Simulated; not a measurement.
# Bands by layer and vacuum level of bilayer T-TiBr2, part 2 of 3

How far below the vacuum do the levels of bilayer T-TiBr2 lie, and where along the normal do they sit?

DFT, r2SCAN, plane-wave PAW, default files, scalar-relativistic (the session's first sound run).

So far, work function, upper face (eV): step 3 (relaxation) 3.96.

## (4) Bands by layer

The main run: bands along the zone's path, each state's share in the top and middle regions, the DOS and the planar potential.

Input file input.yaml:

```yaml
crystal:
  lattice:
    - [3.6289999998, 0.0, 0.0]
    - [-1.8144999999, 3.1428061902, 0.0]
    - [0.0, 0.0, 24.738]
  atoms:
    - { symbol: Br, position: [0.3333333333, 0.6666666667, 0.6979922461] }
    - { symbol: Ti, position: [0.0, 0.0, 0.6319997332], spin: -0.6 }
    - { symbol: Br, position: [0.6666666667, 0.3333333333, 0.5661785716] }
    - { symbol: Br, position: [0.3333333333, 0.6666666667, 0.4338202988] }
    - { symbol: Ti, position: [0.0, 0.0, 0.3680003989], spin: 0.6 }
    - { symbol: Br, position: [0.6666666667, 0.3333333333, 0.3020087513] }
magnetization:
  spin_polarized: true
kpoints:
  mp_grid: { grid: [12, 12, 1] }
scf:
  occupations: { method: fermi_dirac, width: 0.02 }
  n_extra_bands: 8
hamiltonian:
  xc: r2scan
  pseudopotentials: { kind: paw }
output:
  forces: true
  write_potential: true
  volumetric_format: []
  efg: { contact_densities: true }
  dos:
    projected: true
    de: 0.05
    e_range: [-30, 12]
    method: { smearing: { sigma: 0.12, scheme: gaussian } }
  eigenstates:
    kpoints:
      - [0.33333333, 0.33333333, 0.0]
      - [0.31666667, 0.31666667, 0.0]
      - [0.3, 0.3, 0.0]
      - [0.28333333, 0.28333333, 0.0]
      - [0.26666667, 0.26666667, 0.0]
      - [0.25, 0.25, 0.0]
      # [... 40 more points ...]
      - [0.36666667, 0.26666667, 0.0]
      - [0.35, 0.3, 0.0]
    e_range: [-8.0, 6.0]
    unfold:
      supercell_matrix: [[1, 0, 0], [0, 1, 0], [0, 0, 1]]
      layers:
        axis: 3
        edges: [0.141483, 0.401589, 0.450794, 0.549206, 0.598411, 0.858517]
```

The run is started by

```bash
$ dft run input.yaml --threads 4 --pin off --max-ram 8192MiB --backend cpu --events-out ev --progress --plain --runs-dir out
```

Numbers of over 12 decimals in the logs are rounded to 6 here.

Output:

```text
[...]
Crystal: 6 atoms, lattice volume = 282.143 Å³
Basis set: ecut = 500 eV, 7291 PW (Γ), exchange–correlation on 108×108×768 points (64 copies of the dense FFT grid, shifted against one another)
Bands: 34, of which v1, the nominal top of the filled ones, is band 26 counted from 1 (25 counted from 0)
Symmetry: 6 space group operations
[...]
k-points: 19 of 144 (time reversal used)
[...]
Starting moments: Σ|m| = 1.2 μB on 2 of 6 sites
[...]
SCF iter   2: F=—  HF=-16186.987467 eV  |F-HF|=—  |Δ(HF+E_count)|=   5.14e-2  Δρ=7.37e-3 (↑7.37e-3 ↓7.37e-3)  dr2=5.30e-1  dr2_τ=4.44e-3  dr2_m=3.26e-2  M=-0.000 μB ∫|m|=1.542 μB  β_m=0.30  ethr=1.79e-3  ⟨swp⟩=3.1  Hψ=2330  notcnv=0  κ⁻¹=1.0e0(r=1)
[...]
spin=Collinear: LDOS preconditioning applied to the charge; magnetization (m = ρ↑ − ρ↓) channel mixes plain (no charge-response kernel on spin).
SCF iter   3: F=—  HF=-16187.178483 eV  |F-HF|=—  |Δ(HF+E_count)|=   1.91e-1  Δρ=5.88e-3 (↑5.88e-3 ↓5.88e-3)  dr2=1.47e-1  dr2_τ=2.23e-3  dr2_m=4.52e-2  M=-0.000 μB ∫|m|=1.771 μB  β_m=0.30  ethr=1.02e-3  ⟨swp⟩=2.5  Hψ=2260  notcnv=0  defer=40  κ⁻¹=3.2e-1(r=2)
[...]
SCF iter  21: F=-16188.081912 eV  HF=-16188.081912 eV  |F-HF|=2.03e-9  |Δ(HF+E_count)|=   8.33e-8  Δρ=3.25e-7 (↑3.25e-7 ↓3.10e-7)  dr2=3.26e-10  dr2_τ=7.52e-12  dr2_m=6.24e-11  M=-0.000 μB ∫|m|=4.101 μB  ethr=1.99e-11  ⟨swp⟩=11.2  Hψ=9844  notcnv=0
SCF 1 converged in 21 iterations: F = -16188.081912 eV  dr2 = 3.26e-10
[...]
Symmetry: 2 space group operations
k-points: 43 of 144 (time reversal used)
[...]
SCF iter   4: F=—  HF=-16188.081902 eV  |F-HF|=—  |Δ(HF+E_count)|=   2.60e-2  Δρ=7.89e-5 (↑7.89e-5 ↓5.85e-5)  dr2=1.15e-4  dr2_τ=5.72e-7  dr2_m=5.64e-6  M=0.003 μB ∫|m|=4.101 μB  ethr=1.92e-6  ⟨swp⟩=1.0  Hψ=7619  notcnv=0
an SCF along what the orbitals of the run's state read of its open shells (or to have them read: on a GPU, or by another smearing), with 4 of the crystal's symmetry operations given up (43 k-points in place of 19), reached no lower state that the run goes on to. This is no proof of a minimum
[...]
this state was not tested for a lower state beside it, because the mixer in use, unlike msr1, does not test its closes by its own steps (another_mixer; see scf.mixing.algorithm and scf.lower_state_search)
[...]
SCF converged after 21 iterations
Magnetization: -0.0000 μB (26.0000 up, 26.0000 down)
Absolute magnetization: 4.0991 μB (∫|ρ↑−ρ↓|, with the PAW one-centre terms)
[...]
Per-site moments (μB) at R_I (Å): [(-0.012259, 1.095652), (-1.534040, 1.094579), (-0.012595, 1.094579), (0.012595, 1.094571), (1.534027, 1.094571), (0.012259, 1.095647)]
Free energy (F): -16188.081912 eV
[...]
Internal energy: -16188.076854 eV  (E = F + TS)
E sigma→0 (E₀):  -16188.079383 eV
Entropy (-TS):   -0.005058 eV (-0.843 meV/atom)
Fermi energy:    2.298805 eV
[...]
--- Forces (eV/Å), atoms counted from 1 ---
  atom   1  Br     0.00000000    -0.00000000     0.01257062
  atom   2  Ti     0.00000000    -0.00000000     0.02688189
  atom   3  Br     0.00000000     0.00000000     0.02583424
  atom   4  Br    -0.00000000    -0.00000000    -0.02565345
  atom   5  Ti    -0.00000000     0.00000000    -0.02691715
  atom   6  Br     0.00000000     0.00000000    -0.01271606
  max |Σ_I F_I| component: 9.37e-8 eV/Å
[...]
atom   1  Br V_zz =    +4.293725   η = 0.0000   by run symmetry: allowed
            electrostatic potential = -4901.609989 V   contact ρ = 292997.943266 e/Å³   contact ρ_s (e/Å³): all electrons -0.000889, valence -0.000392
  atom   2  Ti V_zz =    +1.648329   η = 0.0000   by run symmetry: allowed
[...]
atom   3  Br V_zz =    +3.987331   η = 0.0000   by run symmetry: allowed
[...]
atom   4  Br V_zz =    +3.986504   η = 0.0000   by run symmetry: allowed
[...]
atom   5  Ti V_zz =    +1.648883   η = 0.0000   by run symmetry: allowed
[...]
atom   6  Br V_zz =    +4.293251   η = 0.0000   by run symmetry: allowed
[...]
--- Band table (eV; the first three rows and the last of 38) ---
  k-point 0 ↑: bands = [... 22 lower, -1.0745, -1.0745, 1.4427, 1.4427, 1.8556, 3.5705, 4.0828, 4.0828, ... 4 higher]
  k-point 1 ↑: bands = [... 22 lower, -1.2372, -1.1601, 1.4433, 1.5373, 1.9252, 3.6073, 3.9719, 4.0767, ... 4 higher]
  k-point 2 ↑: bands = [... 22 lower, -1.4941, -1.3715, 1.3498, 1.7569, 2.1117, 3.5628, 3.8599, 4.1019, ... 4 higher]
  k-point 18 ↓: bands = [... 22 lower, -2.6900, -2.6899, 2.0444, 2.0480, 2.4464, 4.3552, 4.3599, 4.3927, ... 4 higher]
```

Run time: 4 min. Hardware: 4 threads of Arm Neoverse V2, shared host; peak memory 2.6 GiB; 16 min of CPU time.

Numbers from this step:

```yaml
free_energy: -16188.0819 eV
energy_at_zero_smearing: -16188.0794 eV
smearing_term_ts: 0.005058 eV
fermi_energy: 2.299 eV
absolute_magnetization: 4.099 μB
site_moments: -0.01226, -1.534, -0.01260, 0.01260, 1.534, 0.01226 μB
share_of_occupied_states_in_no_projected_shell: 0.0069 of the occupied states in the window
dos_at_the_fermi_level: 3.625 states/eV/cell
work_function_upper_face: 3.884 eV
work_function_lower_face: 3.884 eV
```

A(k,E), total, spin up over k along the path and E. Zero: Fermi level.

Ten even steps from '_' (0.1 eV⁻¹) to '@' (9.1 eV⁻¹), each cell a mean:
```
##**==--------::--====------==++++======----::::::....::==##
__..--==++++++****************++==----..__________....::::__
__________............::::::::::::::..______________....____
______________________________________..::::------::..______
::::............____________________..::::--::::::::::::::::
----::..______....::..........::::::::::..__________....::--
____..::--------------==--==----::..__________________....__
______________________....................________....______
__________________________________________........__________
____________________________________________________________
____________________________________________________________
____________________________________________________________
__________________..--######==::..__________________________
______________::====++::..::========::..____________________
________..--++####@@##%%%%%%##@@%%******++======--..________
----==++##%%**==++----::::::----======++**##****##%%**------
####%%%%**----==--::::......::::::--::::::--++****##@@@@%%##
--==++--::--==--::______________::--==--::::..______..====--
%%**----==++==::..______________..::==++--::........::--**%%
--======--::::::::::::::::::::::::::::--====----------====--
__________________....::..::....________..::--------::..____
______________________________________________....__________
```
Columns: k along the path (Å⁻¹) from 0 to 2.73; rows upwards: E (eV) from -7.7 to 2.26.

A(k,E), total, spin dn over k along the path and E. Zero: Fermi level.

Values in eV⁻¹, 12 rows by 16 columns, each cell a mean:
```
4.2 3.9 4.1 3.9 4.6 5.2 4.7 4.9 5.1 3.9 2.9 1.9 1.4 1.5 2.1 3.9
0.2 0.4 0.8 1.2 1.4 1.4 1.4 1.4 1.5 1.4 1.2 0.8 0.7 1.2 1.0 0.3
1.8 1.3 1.2 1.2 1.0 0.4 0.3 0.3 0.7 1.4 2.1 2.6 2.8 2.3 2.1 1.9
1.6 2.0 2.2 2.2 2.4 3.0 3.1 3.0 2.6 1.4 0.5 0.2 0.2 0.3 1.2 1.5
0.1 0.1 0.1 0.2 0.2 0.3 0.3 0.3 0.4 0.8 1.1 1.1 1.1 1.0 0.2 0.1
0.1 0.1 0.1 0.1 0.1 0.1 0.2 0.2 0.1 0.1 0.1 0.1 0.1 0.1 0.1 0.1
0.1 0.1 0.1 0.1 0.3 1.5 3.7 2.6 0.7 0.2 0.1 0.1 0.1 0.1 0.1 0.1
0.2 0.2 0.5 2.2 4.4 5.6 4.0 4.9 5.2 3.7 2.6 1.9 1.5 0.5 0.2 0.2
4.0 4.5 6.0 5.1 4.8 3.7 3.6 3.7 4.3 4.3 4.4 5.3 5.9 6.8 5.3 4.0
4.6 4.8 3.4 3.8 2.2 0.8 0.3 0.5 1.5 3.2 3.0 2.1 1.9 2.1 3.8 4.6
5.0 4.1 3.8 2.6 2.1 1.4 1.3 1.3 1.8 2.3 3.7 3.2 2.4 2.7 3.6 5.0
0.2 0.3 0.2 0.1 0.3 0.9 1.1 1.0 0.5 0.2 0.3 1.3 2.0 1.8 0.9 0.2
```
Columns: k along the path (Å⁻¹) from 0 to 2.73; rows upwards: E (eV) from -7.7 to 2.26.

A(k,E), top over k along the path and E. Zero: Fermi level.

Ten even steps from '0' (0.0 eV⁻¹) to '9' (6.3 eV⁻¹), each cell a mean:
```
985434334654345676554422222369
124676788888888754321000011221
000001112222222222100000002100
000000000000000000122344431000
222222210000000001233433333322
543210012221112233322100011235
012344444455554421000000000210
000000000011211122221000122000
000000000000000000001122100000
000000000000000000000000000000
000000000000000000000000000000
000000000000000000000000000000
000000000135653200000000000000
000000013441114333210000000000
000012566766776765554433310000
233467534222222233345555575332
677752232221112223212355669876
334323431000000013432210001333
753344321000000012342110011257
233332112222222222223333333332
000000000111111100001222222100
000000000000000000000001000000
```
Columns: k along the path (Å⁻¹) from 0 to 2.73; rows upwards: E (eV) from -7.7 to 2.26.

A(k,E), middle over k along the path and E. Zero: Fermi level.

Values in eV⁻¹, 12 rows by 16 columns, each cell a mean:
```
0.29 0.30 0.33 0.32 0.33 0.33 0.26 0.29 0.35 0.32 0.26 0.17 0.11 0.12 0.17 0.28
0.01 0.02 0.06 0.09 0.12 0.12 0.13 0.13 0.12 0.10 0.08 0.05 0.03 0.08 0.07 0.02
0.05 0.03 0.04 0.06 0.07 0.03 0.02 0.02 0.05 0.08 0.08 0.09 0.09 0.05 0.05 0.05
0.08 0.11 0.11 0.10 0.09 0.12 0.12 0.12 0.10 0.05 0.02 0.01 0.01 0.02 0.07 0.08
0.01 0.01 0.01 0.01 0.01 0.01 0.02 0.01 0.02 0.04 0.06 0.07 0.08 0.07 0.02 0.01
0.01 0.01 0.01 0.01 0.02 0.02 0.03 0.02 0.02 0.01 0.01 0.01 0.01 0.01 0.01 0.01
0.02 0.02 0.02 0.03 0.05 0.24 0.62 0.43 0.12 0.04 0.03 0.02 0.02 0.02 0.02 0.02
0.05 0.06 0.13 0.50 0.98 1.15 0.83 1.01 1.10 0.81 0.47 0.32 0.25 0.10 0.05 0.05
1.42 1.32 1.45 1.17 0.93 0.77 0.84 0.81 0.84 0.95 1.16 1.37 1.40 1.57 1.46 1.43
0.96 1.11 0.81 0.69 0.45 0.21 0.09 0.13 0.36 0.60 0.68 0.75 0.83 0.85 0.99 0.95
0.96 0.82 0.91 0.91 0.78 0.46 0.37 0.39 0.64 0.86 0.96 0.65 0.46 0.51 0.68 0.95
0.05 0.06 0.05 0.04 0.12 0.42 0.51 0.49 0.25 0.06 0.06 0.26 0.39 0.35 0.18 0.05
```
Columns: k along the path (Å⁻¹) from 0 to 2.73; rows upwards: E (eV) from -7.7 to 2.26.

Peaks of A(k,E) at the labelled points: for each region the eleven nearest the zero at most, each over 6 % of that point's highest, and the highest may be left out; weight and spread sum the levels within three half widths or 0.3 eV, so near peaks share levels. Peaks of the spectral function, the first 40 of 80 rows:

```csv
point,weight on,E (eV),A (1/eV),weight near the peak,rms spread of levels (eV)
K,total,-6.34,20.44,12,0.137
K,total,-6.16,21.43,10,0.11
K,total,-5.62,10.62,4,0.096
K,total,-5.42,11.5,8,0.191
K,total,-5.16,19.73,10,0.159
K,total,-5,19.35,8,0.087
K,total,-0.26,16.14,4,0.002
K,total,0.14,8.617,2,0
K,total,2.08,24.51,10,0.119
K,total,2.3,18.58,10,0.119
K,top,-6.32,5.761,3.42,0.139
K,top,-6.1,6.058,2.915,0.109
K,top,-5.62,3.221,1.113,0.096
K,top,-5.42,3.121,2.492,0.193
K,top,-5.16,6.585,3.079,0.149
K,top,-5,5.927,2.582,0.088
K,top,-0.26,7.396,1.833,0.002
K,top,0.14,3.947,0.917,0
K,top,2.08,10.94,4.492,0.119
K,top,2.3,8.413,4.492,0.119
K,middle,-6.36,2.154,1.083,0.126
K,middle,-6.16,1.934,0.895,0.105
K,middle,-5.6,1.005,0.363,0.096
K,middle,-5.42,1.231,1.073,0.178
K,middle,-5.16,3.452,1.67,0.137
K,middle,-5,3.646,1.482,0.085
K,middle,-0.26,0.412,0.103,0.002
K,middle,2.06,0.896,0.321,0.118
K,middle,2.3,0.513,0.321,0.118
Γ,total,-7.12,8.137,2,0
Γ,total,-6.6,8.238,2,0
Γ,total,-5.02,8.709,2,0
Γ,total,-4.46,21.59,10,0.076
Γ,total,-4.32,27.52,10,0.076
Γ,total,-3.4,28.93,8,0.027
Γ,total,-0.86,16.27,4,0
Γ,total,-0.44,8.627,2,0
Γ,total,1.28,8.754,2,0
Γ,total,1.8,31.51,8,0.012
Γ,top,-7.12,2.502,0.611,0
```

The DOS has structure finer than the step of the table below, so its rows give means over 1 eV, whole bins alone (the curve runs from -19.8 to 2.08 eV). Peaks (eV: height): total -17.2: 18.5, -6.4: 9.33, -4.5: 12.3, 1.8: 10.1; Br 4p -6.4: 8.09, -4.5: 11.0; Ti 3d -4.8: 1.17, 0.4: 3.93, 1.3: 2.72, 1.8: 8.29; Ti 4s -17.7: 0.624, -6.6: 0.607; Ti 4p* -6.4: 0.124, -4.5: 0.120, 1.3: 0.196, 1.8: 0.446.

* holds the states left over by the projection beside any projected weight of its own. DOS against E, zero at the Fermi level; means over each step; values in states/eV/cell:

```csv
E (eV),total,Br 4p,Ti 3d,Ti 4s,Ti 4p*,Br 4s
-19,0,0,0,0,0,0
-18,1.91,0.0106,0.0162,0.319,0.00441,1.56
-17,6.09,0.0300,0.222,0.149,0.0148,5.67
-16,0,0,0,0,0,0
-15,0,0,0,0,0,0
-14,0,0,0,0,0,0
-13,0,0,0,0,0,0
-12,0,0,0,0,0,0
-11,0,0,0,0,0,0
-10,0,0,0,0,0,0
-9,0,0,0,0,0,0
-8,0.00201,0.00151,2.0e-4,2.8e-4,1.1e-5,0
-7,3.31,2.68,0.210,0.327,0.0283,0.0620
-6,5.65,4.95,0.372,0.187,0.0736,0.0697
-5,10.7,9.47,1.02,0.0467,0.103,0.0661
-4,4.19,3.86,0.264,0.00947,0.0412,0.0123
-3,0.146,0.144,0.00178,2.5e-5,0.00103,2.4e-5
-2,0.0403,0.00270,0.0362,1.8e-4,0.00111,1.7e-4
-1,2.31,0.187,2.07,0.00416,0.0427,0.00397
0,3.39,0.246,3.09,0.0196,0.0323,0.00135
1,2.06,0.125,1.80,0.00737,0.125,0.00451
```

Simulated valence spectra by photon energy, shown to 13 eV, since a deeper line would dwarf them at some energies; the 100 % can be that line's tail at the edge; this run's widths, added to any smearing of the DOS itself: Gaussian 0.2 eV, Lorentzian 0.2 eV plus 0.05 an eV of depth. The intensity by binding energy, zero at the Fermi level; values in % of the maximum within 13 eV:

```csv
binding energy (eV),21.2 eV,40.8 eV,150 eV,1486.7 eV,8047.8 eV
-1.0,0.985,2.60,2.60,0.687,0.735
-0.5,1.91,6.22,6.15,1.00,0.951
0.0,13.7,56.4,55.2,4.20,2.66
0.5,21.3,87.5,85.7,6.49,4.04
1.0,18.1,73.6,72.1,5.75,3.81
1.5,7.14,25.7,25.3,3.07,2.55
2.0,3.01,6.09,6.07,2.41,2.45
2.5,3.55,4.74,4.77,3.37,3.48
3.0,6.22,6.55,6.59,6.21,6.32
3.5,18.0,16.6,16.5,18.2,18.2
4.0,41.7,38.8,38.7,42.0,41.8
4.5,90.7,88.7,88.6,90.9,90.7
5.0,97.7,98.4,98.2,97.0,96.8
5.5,70.3,69.7,69.5,69.8,69.8
6.0,52.3,50.0,50.4,53.2,54.2
6.5,55.4,50.4,52.1,58.9,62.1
7.0,28.4,26.7,28.0,30.9,33.1
7.5,10.0,9.67,10.1,10.9,11.8
8.0,4.38,4.28,4.56,4.83,5.42
8.5,2.60,2.59,2.83,2.97,3.52
9.0,1.77,1.80,2.05,2.13,2.69
9.5,1.30,1.36,1.62,1.67,2.29
10.0,0.998,1.08,1.37,1.41,2.10
10.5,0.795,0.897,1.23,1.26,2.04
11.0,0.649,0.771,1.15,1.18,2.09
11.5,-,0.686,1.13,1.16,2.22
12.0,-,0.631,1.16,1.20,2.46
12.5,-,0.602,1.24,1.29,2.82
```

Maxima picked by a test of local sharpness, so broad peaks and shoulders can be missing; peaks within 0.45 eV of a curve's cut are left out. Valence peaks, by row:

```csv
photon energy (eV),binding energy (eV),height (% of the maximum within 13 eV),main shell,its share (%)
21.2,6.35,58.29,Br 4p,95.41
21.2,4.8,100,Br 4p,93.27
21.2,0.3,21.76,Ti 3d,84.46
40.8,17.3,14.82,Br 4s,64.38
40.8,6.35,53.3,Br 4p,75.8
40.8,4.85,100,Br 4p,67.92
40.8,0.75,87.05,Ti 3d,97.14
40.8,0.3,89.59,Ti 3d,97.21
150,17.3,61.53,Br 4s,91.08
150,6.35,54.72,Br 4p,73.68
150,4.85,100,Br 4p,67.69
150,0.75,85.26,Ti 3d,96.93
150,0.3,87.71,Ti 3d,97.04
1487,17.3,65.77,Br 4s,98.31
1487,6.35,61.38,Br 4p,95
1487,4.8,100,Br 4p,97.66
8048,17.3,177.3,Br 4s,99.18
8048,6.4,64.3,Br 4p,89.65
8048,4.8,100,Br 4p,96.65
```

The planar mean, electrostatic potential oscillates, so the rows of the table below give means over windows of 1 Å about each position, cut where the curve ends. Its maxima inside the range that stand out by 2 % of the span (Å: eV): 8.2: -4.84, 9.9: -4.81, 12.4: 3.41, 14.8: -4.81, 16.5: -4.84. Its minima: 7.5: -11.8, 9.1: -8.76, 10.7: -11.8, 14.0: -11.8, 15.6: -8.76, 17.3: -11.8.

From the Fermi level. Planar mean, electrostatic potential against z; means over each step:

z (Å), planar mean, electrostatic potential (eV) and a bar from the least value:
```
        0        3.9 ##############################
        1        3.9 ##############################
        2        3.9 ##############################
        3        3.9 ##############################
        4        3.9 ##############################
        5        3.9 ##############################
        6        3.2 #############################
        7       -5.7 #########
        8       -7.9 ####
        9       -7.9 #####
       10       -7.0 #######
       11       -8.2 ####
       12        2.5 ###########################
       13        0.9 #######################
       14      -10.0 
       15       -6.5 #######
       16       -7.1 ######
       17       -9.5 #
       18       -2.2 #################
       19        3.6 #############################
       20        3.9 ##############################
       21        3.9 ##############################
       22        3.9 ##############################
       23        3.9 ##############################
       24        3.9 ##############################
```

[end of part 2 of 3]

[Logs are printed without paths, hosts, clocks, repeated set-up lines and the standing remarks that a program may print on its own settings, such as how far it seeks lower states.]

[Hosts, paths, dates, database ids (printed as entryN), source tags and the programs' standing remarks are cut or masked in the printed files.]

[Maps of the electrostatic potential energy from the program leave out the sawtooth potential of an applied field or a dipole correction, so their vacuum need not be flat; work functions include it.]
